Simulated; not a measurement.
# AlH3 (R-3c):H_Al, thermodynamic levels from a 64-atom cell

Wanted: the transition levels of a antisite in AlH3 (R-3c), from a cell of 64 host atoms with 1 Al taken out and 1 H put in.

Main program and level: unnamed code; place-levels on r2SCAN runs: charge-transition levels and formation energies with image-charge correction and potential alignment at the atomic sites.

In doubt: warnings of the run leave room for a lower electronic state (in some of the runs), so energies may not be the lowest and differences between runs may mislead.

## 1. The starting structure

The cell holds 64 atoms: 15 Al and 49 H. Cell: a = 9.364 Å, b = 9.364 Å, c = 9.364 Å, α = 56.5°, β = 56.5°, γ = 56.5°. It derives from AlH3 (space group R-3c). Nearest the centre at fractional (0.500, 0.500, 0.500): H58 at 0.00 Å, H23 at 1.71 Å, H43 at 1.71 Å, H13 at 1.71 Å, H38 at 1.71 Å, H28 at 1.71 Å, H56 at 1.71 Å, H39 at 3.20 Å.

Structure file:

```xyz
64
Lattice="4.4328 2.5593 7.8409 -4.4328 2.5593 7.8409 0.0000 -5.1186 7.8409" Properties=species:S:1:pos:R:3 pbc="T T T"
Al    0.0000    0.0000    5.8806
Al    0.0000    0.0000    0.0000
H    -0.8260    1.1286    4.9005
H     1.3904    0.1510    4.9005
H     0.5644    1.2796    6.8608
H    -1.3904   -0.1510    6.8608
H     0.8260   -1.1286    6.8608
H    -0.5644   -1.2796    4.9005
Al    0.0000   -2.5593    9.8011
Al    0.0000   -2.5593    3.9204
H    -0.8260   -1.4307    8.8210
H     1.3904   -2.4083    8.8210
H     0.5644   -1.2796   10.7812
H    -1.3904   -2.7103   10.7812
H     0.8260   -3.6879   10.7812
H    -0.5644   -3.8389    8.8210
Al   -2.2164    1.2796    9.8011
Al   -2.2164    1.2796    3.9204
H    -3.0424    2.4083    8.8210
H    -0.8260    1.4307    8.8210
H    -1.6520    2.5593   10.7812
H    -3.6068    1.1286   10.7812
H    -1.3904    0.1510   10.7812
H    -2.7808    0.0000    8.8210
Al   -2.2164   -1.2796   13.7215
Al   -2.2164   -1.2796    7.8409
H    -3.0424   -0.1510   12.7414
H    -0.8260   -1.1286   12.7414
H    -1.6520    0.0000   14.7016
H    -3.6068   -1.4307   14.7016
H    -1.3904   -2.4083   14.7016
H    -2.7808   -2.5593   12.7414
Al    2.2164    1.2796    9.8011
Al    2.2164    1.2796    3.9204
H     1.3904    2.4083    8.8210
H     3.6068    1.4307    8.8210
H     2.7808    2.5593   10.7812
H     0.8260    1.1286   10.7812
H     3.0424    0.1510   10.7812
H     1.6520    0.0000    8.8210
Al    2.2164   -1.2796   13.7215
Al    2.2164   -1.2796    7.8409
H     1.3904   -0.1510   12.7414
H     3.6068   -1.1286   12.7414
H     2.7808    0.0000   14.7016
H     0.8260   -1.4307   14.7016
H     3.0424   -2.4083   14.7016
H     1.6520   -2.5593   12.7414
Al    0.0000    2.5593   13.7215
Al    0.0000    2.5593    7.8409
H    -0.8260    3.6879   12.7414
H     1.3904    2.7103   12.7414
H     0.5644    3.8389   14.7016
H    -1.3904    2.4083   14.7016
H     0.8260    1.4307   14.7016
H    -0.5644    1.2796   12.7414
Al    0.0000    0.0000   17.6419
H     0.0000    0.0000   11.7613
H    -0.8260    1.1286   16.6618
H     1.3904    0.1510   16.6618
H     0.5644    1.2796   18.6220
H    -1.3904   -0.1510   18.6220
H     0.8260   -1.1286   18.6220
H    -0.5644   -1.2796   16.6618
```

Known beforehand: the electronic dielectric constant, (4.62, 4.62, 4.82), and the static one, (11.29, 11.29, 13.67), computed on the host (DFPT, PBEsol, on the r2SCAN cell), and a cell off the functional's own equilibrium shifts the ionic part.

The cell's shortest repeat is 8.9 Å.

## 2. What was run first

Levels follow from differences of total energies between charge states, each relaxed by itself.

Each atom starts 0.05 Å or so off its site in a random direction: a symmetric start keeps its symmetry, and would miss off-centre moves and Jahn–Teller distortions. Forces are taken at the zone centre alone. The cell holds 1 electron more than the neutral one, with a uniform background that keeps it neutral on the whole. The electron count is odd, so at least one spin is unpaired; this run locks the moment at 1 μB.

The sampling was tested on the host first: at the k-points planned (1x1x1 Gamma-centred) its energy lies 0.024 eV an atom from the dense-mesh value, so the final energies take a denser sampling.

One of the inputs; charge, spin and start change from state to state.

The input, qm1_M1.relax_smeared/input.yaml:

```yaml
crystal:
  lattice:
    - [2.21641367, 1.27964705, 3.92043063]
    - [-2.21641367, 1.27964705, 3.92043063]
    - [0.0, -2.55929405, 3.92043065]
  atoms:
    - { symbol: Al, position: [0.5, 0.5, 0.5] }
    - { symbol: Al, position: [0.0, 0.0, 0.0] }
    - { symbol: H, position: [0.37732822, 0.75, 0.12267178] }
    - { symbol: H, position: [0.75, 0.12267178, 0.37732822] }
    - { symbol: H, position: [0.87732822, 0.62267178, 0.25] }
    - { symbol: H, position: [0.25, 0.87732822, 0.62267178] }
    - { symbol: H, position: [0.62267178, 0.25, 0.87732822] }
    - { symbol: H, position: [0.12267178, 0.37732822, 0.75] }
  supercell: [2, 2, 2]
  defects: [{ substitution: { at: 57, symbol: H } }]
total_charge: -1
basis:
  ecutwfc: 500
  xc_grid: 2
hamiltonian:
  xc: r2scan
kpoints:
  mp_grid: { grid: [1, 1, 1] }
magnetization:
  spin_polarized: true
  initial_magnetization: 1
  spin_locking: { lock_magnetization: hard }
scf:
  occupations: { method: fermi_dirac, width: 0.01 }
  max_iter: 100
output:
  forces: true
  charged_corrections:
    epsilon: [4.62, 4.62, 4.82]
    static_epsilon: [11.29, 11.29, 13.67]
relax:
  f_tol: 0.01
  max_steps: 80
  random_displacement: { amplitude: 0.05, seed: 2588 }
checkpoint:
  write: "../qm1_M1.relax_smeared.run"
  compress: false
  write_wavefunctions: true
  write_every: 100000
```

Launch:

```
$ dft run input.yaml --threads 4 --pin off --max-ram 7536MiB --backend cpu --events-out ev --progress --plain --runs-dir out
```

The relaxed structure is kept and the sampling changed to a 2×2×2 shifted mesh.

The run of this state that the levels use, under r2SCAN:

The input, qm1_M1.point/input.yaml:

```yaml
crystal:
  checkpoint: "../qm1_M1.relax_smeared.run"
  host: checkpoint
total_charge: -1
basis:
  ecutwfc: 500
  xc_grid: 2
hamiltonian:
  xc: r2scan
kpoints:
  mp_grid: { grid: [2, 2, 2], shift: [0.5, 0.5, 0.5] }
magnetization:
  spin_polarized: true
  initial_magnetization: 1
  spin_locking: { lock_magnetization: hard }
scf:
  occupations: { method: fermi_dirac, width: 0.01 }
  max_iter: 100
output:
  forces: true
  eigenvalues: true
  charged_corrections:
    epsilon: [4.62, 4.62, 4.82]
    static_epsilon: [11.29, 11.29, 13.67]
    defect_position: [0.5, 0.5, 0.5]
  eigenstates: { localisation: true }
  populations: true
  efg: {}
  band_densities: [{ bands: [v1, v1] }, { bands: [c1, c1] }]
  write_density: true
  write_potential: true
  volumetric_format: npy
  elf: true
checkpoint:
  read: "../qm1_M1.relax_smeared.run"
  write: "../qm1_M1.point.run"
  compress: false
  write_wavefunctions: false
  write_every: 100000
```

Relaxations under r2SCAN at the zone centre alone; times on 4 threads of Arm Neoverse V2, shared host:

| charge | moment (μB) | occupations | outcome | steps | largest displacement against the far atoms (Å) | time |
| --- | --- | --- | --- | --- | --- | --- |
| −1 | 1 | fermi-dirac | converged | 22 | 1.42 | 3.4 min |
| +1 | 1 | fermi-dirac | converged | 32 | 2.37 | 6.3 min |

Single points under r2SCAN at a 2×2×2 shifted mesh; times on 4 threads of Arm Neoverse V2, shared host:

| charge | moment (μB) | occupations | outcome | time |
| --- | --- | --- | --- | --- |
| −1 | 1 | fermi-dirac | converged | 62 s |
| +1 | 1 | fermi-dirac | converged | 65 s |

Distances (Å) from H58 to the nearest atoms after relaxation with r2SCAN:

| charge | moment (μB) | 1. | 2. | 3. | 4. | 5. | 6. |
| --- | --- | --- | --- | --- | --- | --- | --- |
| −1 | 1 | H 0.76 | H 2.02 | Al 2.13 | H 2.28 | H 2.34 | H 2.36 |
| +1 | 1 | H 0.76 | H 2.06 | Al 2.09 | H 2.25 | H 2.26 | H 2.49 |

## 3. Levels against the band edges, r2SCAN

A charged cell interacts with its images and the background, and its potential has another zero than the host's. place-levels removes the first by a point-charge model, screened by the static dielectric constant since the ions have relaxed around the charge, and the second by comparing potentials at atoms far from the defect.

The host is a run of the defect-free crystal in the same cutoffs, grids and k-points, so that basis and sampling errors cancel in part in the differences. The host is run in a cell of 8 atoms on a matching mesh. Its band edges are searched through the zone by a band path, so the gap is smaller than, or equal to, that on the mesh. Chemical potentials are energies per atom of Al (fcc) and H (H2 molecule), run with the same functional and cutoff.

The input, levels.point.yaml:

```yaml
host:
  run: host.point.run
states: [qm1_M1.point.run, qp1_M1.point.run]
geometry_from:
  qm1_M1.point.run: qm1_M1.relax_smeared.run
  qp1_M1.point.run: qp1_M1.relax_smeared.run
  host.point.run: host.relax.run
chemical_potentials:
  Al:
    energy: -540.416008
    dataset: <sha256 of the dataset>
  H:
    energy: -15.945667
    dataset: "<sha256 of the dataset>"
epsilon: [4.62, 4.62, 4.82]
static_epsilon: [11.29, 11.29, 13.67]
vertical:
  - { from: qm1_M1.point.run, to: qm1_M1.point_neutral.run }
  - { from: qp1_M1.point.run, to: qp1_M1.point_neutral.run }
```

Launch:

```
$ dft place-levels levels.point.yaml -- --threads 4 --pin off --max-ram 7536MiB
```

Numbers of over 12 decimals in the logs are rounded to 6 here.

The program printed:

```text
[... repeated set-up lines and file paths are left out, and long positions are rounded to six places ...]
(+1/-1) 2.690 eV above the valence edge, 0.349 eV under the conduction edge
formation energy of charge +1: +1.853 eV with the Fermi level at the valence edge
formation energy of charge -1: +7.234 eV with the Fermi level at the valence edge
vertical -1 to 0: no energy, since no alignment is typed
  the change from vertical[0].from (qm1_M1.point.run) to vertical[0].to (qm1_M1.point_neutral.run): by its potential at epsilon [4.62, 4.62, 4.82] it stands at 0.693 0.529 0.464, with an rms radius of about 1.9 Å (0.6 1.4 1.2 Å across the planes of the cell's [...]
vertical +1 to 0: no energy, since no alignment is typed
  the change from vertical[1].from (qp1_M1.point.run) to vertical[1].to (qp1_M1.point_neutral.run): by its spins about the atoms it stands at 0.510 0.480 0.711, with an rms radius of about 2.8 Å (1.7 1.8 1.3 Å across the planes of the cell's vectors); [...]
  edges by r2scan, gap 3.039 eV; the host is sampled to repeats of 17.73 Å
  the defect's cells are sampled to repeats of 17.73 Å, like sampling
  charge +1: -8890.8331 eV with its correction of -0.070 eV, at epsilon [11.29, 11.29, 13.67], aligned at sites: -0.2826 eV, mean over 9 atomic sites at or beyond 4.43 Å from the defect at [0.5000, 0.5000, 0.5000], with +0.000000 for the charge's moments and [...]
  charge -1: -8883.7530 eV with its correction of +0.523 eV, at epsilon [11.29, 11.29, 13.67], aligned at sites: -0.3100 eV, mean over 9 atomic sites at or beyond 4.43 Å from the defect at [0.5000, 0.5000, 0.5000], with +0.000000 for the charge's moments and [...]
  of states[1] (qp1_M1.point.run): it parts from the run at its places by a charge that spreads by about 1.8 Å along one vector (1.3 Å or more is wide), by the spins about the atoms, where the cell does not tell a trapped carrier from a band state. [...]
  of states[0] (qm1_M1.point.run): it parts from the run at its places by a charge that spreads by about 1.4 Å along one vector (1.3 Å or more is wide), by its potential at epsilon [4.62, 4.62, 4.82], taken for that of held ions (one typed too small widens [...]
  of vertical[0].from (qm1_M1.point.run): its displacements don't fall off away from the defect: farther atoms stand 0.035 Å off the host's places. [...]
  of vertical[0].to (qm1_M1.point_neutral.run): its displacements don't fall off away from the defect: farther atoms stand 0.035 Å off the host's places. [...]
  of vertical[1].from (qp1_M1.point.run): its displacements don't fall off away from the defect: farther atoms stand 0.059 Å off the host's places. [...]
  of vertical[1].to (qp1_M1.point_neutral.run): its displacements don't fall off away from the defect: farther atoms stand 0.059 Å off the host's places. [...]
```

It took 0.23 s on 4 threads of Arm Neoverse V2, shared host.

Levels between the charges placed, in eV above the valence top:

|  | gap (eV) | (+1/−1) |
| --- | --- | --- |
| r2SCAN | 3.04 | 2.69 |

Corrections by state:

| charge | moment (μB) | image terms and alignment (eV) | band filling (eV) | ε used | over the lowest of its charge, as the program ranks them, band filling apart (eV) |
| --- | --- | --- | --- | --- | --- |
| +1 | 1.0 | -0.070 | - | principal values (11.29, 11.29, 13.67) | 0.000 |
| −1 | 1.0 | 0.523 | - | principal values (11.29, 11.29, 13.67) | 0.000 |

The charged structures listed were also run neutral, and place-levels reads from each pair, by the potential or the spins, how wide the charge is by which they differ; that can be the carrier of either run.

| charge | rms radius (Å) | spread where it is widest against the cell (Å) | wide from (Å) | reading |
| --- | --- | --- | --- | --- |
| +1 | 2.8 | 1.78 | 1.26 | wide |
| −1 | 1.9 | 1.37 | 1.26 | wide |

The neutral runs of these pairs need not share the spin of the lowest neutral state, and very wide values only mean spread over the cell.

From the program's caveats on the states, each cut to its opening words:

- charge +1 (1 μB): it parts from the run at its places by a charge that spreads by about 1.8 Å along one vector (1.3 Å or more is wide), by the spins about the atoms, where the [...]
- charge +1 (1 μB): the host's ions (past the first shell or, of a walk that freed a part, those that it held) aren't shown at rest: they stand up to 0.482 Å off their sites, 1.30 [...]
- charge +1 (1 μB): its sublattices stand up to 0.0294 Å off the host's, which by the two runs' forces adds about +0.02 eV to its energy against the host's, and moves the band [...]
- charge +1 (1 μB): its displacements don't fall off away from the defect: farther atoms stand 0.059 Å off the host's places
- charge +1 (1 μB), −1 (1 μB): flagged: stability check not made
- charge −1 (1 μB): it parts from the run at its places by a charge that spreads by about 1.4 Å along one vector (1.3 Å or more is wide), by its potential at epsilon [4.62, 4.62, [...]
- charge −1 (1 μB): the host's ions (past the first shell or, of a walk that freed a part, those that it held) aren't shown at rest: they stand up to 0.185 Å off their sites, 0.54 [...]
- charge −1 (1 μB): its sublattices stand up to 0.0286 Å off the host's, which by the two runs' forces adds about +0.02 eV to its energy against the host's, and moves the band [...]
- charge −1 (1 μB): its displacements don't fall off away from the defect: farther atoms stand 0.035 Å off the host's places

Chemical potentials of the elements' reference phases, run alike. Formation energies (elemental references), with the Fermi level at the valence top and at the conduction bottom (gap 3.04 eV):

| charge | at valence top (eV) | at conduction bottom (eV) | correction included (eV) |
| --- | --- | --- | --- |
| +1 | 1.85 | 4.89 | -0.07 |
| −1 | 7.23 | 4.19 | 0.52 |

```
Fermi level (eV)  lowest formation energy (eV)
            0.00                          1.85
            0.28                          2.13
            0.55                          2.41
            0.83                          2.68
            1.10                          2.96
            1.38                          3.23
            1.66                          3.51
            1.93                          3.79
            2.21                          4.06
            2.49                          4.34
            2.76                          4.47
            3.04                          4.19
```

## 4. The same at the relaxations' own k-points

The relaxations' own energies give the levels at their sampling, for comparison.

The input, levels.relax_mesh.yaml:

```yaml
host:
  run: host.relax.run
states: [qm1_M1.relax_smeared.run, qp1_M1.relax_smeared.run]
chemical_potentials:
  Al:
    energy: -540.416008
    dataset: <sha256 of the dataset>
  H:
    energy: -15.945667
    dataset: "<sha256 of the dataset>"
```

Launch:

```
$ dft place-levels levels.relax_mesh.yaml -- --threads 4 --pin off --max-ram 7536MiB
```

The program printed:

```text
(+1/-1) 2.667 eV above the valence edge, 0.353 eV under the conduction edge
formation energy of charge +1: +1.690 eV with the Fermi level at the valence edge
formation energy of charge -1: +7.025 eV with the Fermi level at the valence edge
  edges by r2scan, gap 3.020 eV; the host is sampled to repeats of 8.87 Å
[... the lines on each state left out ...]
```

Elapsed: 0.07 s, on 4 threads.

Levels between neighbouring charges, in eV above the valence top:

|  | gap (eV) | (+1/−1) |
| --- | --- | --- |
| the zone centre alone | 3.02 | 2.67 |
| a 2×2×2 shifted mesh | 3.04 | 2.69 |

Going from the zone centre alone to a 2×2×2 shifted mesh moves the levels that carry no band-filling term by up to 0.02 eV and formation energies against the elements by up to 0.21 eV.

## 5. What came out

```json
{
  "gap of the host": "3.04 eV (r2SCAN)",
  "level (plus 1/minus 1)": "2.69 eV above the valence top",
  "lowest of the charges placed, just above the valence top (0.02 eV)": "+1",
  "lowest of the charges placed, just below the conduction bottom (0.02 eV)": "−1",
  "lowest formation energy at mid-gap of the charges run, elemental references": "3.37 eV"
}
```

In words: Of the charges placed (−1 and +1), the lowest changes at 2.69 eV (+1/−1) above the valence top, in a gap of 3.04 eV. Charge 0 is missing from the list. Charges above +1 and below −1 were not placed, so these runs say nothing of levels that involve them. States placed: +1 at 1 μB; −1 at 1 μB. Other spin states or structures, where not listed, weren't placed. At charge −1 and +1 the atom put in ends up to 1.8 Å from its starting place, so the name tells the start alone and the levels can join different sites. Going from the zone centre alone to a 2×2×2 shifted mesh moves the levels that carry no band-filling term by up to 0.02 eV and formation energies against the elements by up to 0.21 eV. Keep in mind: the images are only 8.9 Å apart; r2SCAN makes the gap too small and tends to spread out bound carriers; force components of up to 0.16 eV/Å remain in a run at the final settings.

[Logs are printed without paths, hosts, clocks, repeated set-up lines and the standing remarks that a program may print on its own settings, such as how far it seeks lower states.]

[Hosts, paths, dates, database ids (printed as entryN), source tags and the programs' standing remarks are cut or masked in the printed files.]

[Where a table of states has a column of steps, it counts the stored structures, which are thinned; the runs took as many ionic steps or more.]

[A defect's name tells the site on which it was built; relaxed atoms can leave that site.]

[For some hosts the program warned that the k-mesh of the response run may be too coarse for force constants and the static dielectric constant; such warnings are not shown here.]
